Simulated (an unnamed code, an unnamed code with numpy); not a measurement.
## NaH: Seebeck coefficient, 600 K against p-type doping, fitted and tested on a withheld row

System: NaH, 1 Na and 1 H in the cell, space group Fm-3m. Cell as run: a = 3.389, b = 3.389, c = 3.389 Å, angles 60.0, 60.0, 60.0°, 2 atoms. From the study “Carriers in NaH”.

Method: DFT PBEsol, scalar-relativistic, plane waves, norm-conserving pseudopotentials (unnamed code). Settings shared by all rows: cutoff 1197.3 eV. Semilocal functionals usually give gaps that are too small, and light masses that are too light along with them.

Boltzmann transport in rigid bands with a constant relaxation time, without phonon drag. Mean of the diagonal.

The table, with one value held back:

```csv
p-type doping (cm⁻³),"Seebeck coefficient, 600 K (μV/K)"
1.000e17,1027.9
1.000e18,829.5
3.000e18,734.9
1.000e19,631.2
3.000e19,536.6
1.000e20,433.3
3.000e20,?
1.000e21,239.7
```

Q: Fit the rows given and predict the Seebeck coefficient, 600 K at p-type doping = 3.000e20 cm⁻³.

**Law.** For a non-degenerate semiconductor the Seebeck coefficient moves by (k/e) ln 10 = 198 μV/K for each decade of carriers, a straight line in log10 n. Only rows with |S| over 200 μV/K (a picked bound, near the onset of degeneracy) and past any maximum of |S| are used. In symbols, S = c0 + c1 log10 n, with Seebeck coefficient, 600 K in μV/K.

**Fit.** Least squares on 7 rows: the means are 18.9934 for log10 n and 633.3 for the value; the sums about the means are Sxx = 10.5008 and Sxy = -2071.86. So c1 = Sxy/Sxx = -197.306 and c0 = 633.3 − c1 × 18.9934 = 4380.82.

```csv
p-type doping (cm⁻³),log10 n,computed,fit,computed − fit
1.000e17,17,1027.9,1026.62,1.28
1.000e18,18,829.5,829.31,0.19
3.000e18,18.477,734.9,735.20,-0.30
1.000e19,19,631.2,632.01,-0.81
3.000e19,19.477,536.6,537.89,-1.29
1.000e20,20,433.3,434.70,-1.40
1.000e21,21,239.7,237.39,2.31
```

The slope is -197 μV/K a decade, 99 % of the non-degenerate 198.

**Prediction.** At p-type doping = 3.000e20 cm⁻³, log10 n = 20.477, so the law predicts 340.59 μV/K. The computed value is 339.8 μV/K, 0.79 below the prediction (0.2 % of it). The row lies between fitted rows, so this is an interpolation. The miss is smaller than the rms residual of the fit, 1.27.

Wall times in the study that this comes from, which may hold more runs than are used here (unnamed code, PBEsol, NaH, 2 atoms, cutoff 1197.3 eV), all on 4 threads of AMD EPYC (Zen 3), shared host:

| run | k-mesh | dense mesh | runs | wall time |
| --- | --- | --- | --- | --- |
| SCF | 6×6×6 | – | 1 | 2.7 s |
| cell relaxation | 8×8×8 | – | 2 | 8.6 to 11 s each |
| SCF, dense-mesh levels and bands, from a saved state | 8×8×8 | 18×18×18 | 1 | 11 s |
| SCF and states at listed k-points, from a saved state | 8×8×8 | – | 3 | 3.9 to 7.5 s each |

Each time is that of one step. Some steps read the files of earlier runs, which need not all be listed here.

[Launcher and loader lines and one remark on files are left out of these logs.]

[Logs are printed without paths, hosts, clocks, repeated set-up lines and the standing remarks that a program may print on its own settings, such as how far it seeks lower states.]

[Hosts, paths, dates, database ids (printed as entryN), source tags and the programs' standing remarks are cut or masked in the printed files.]
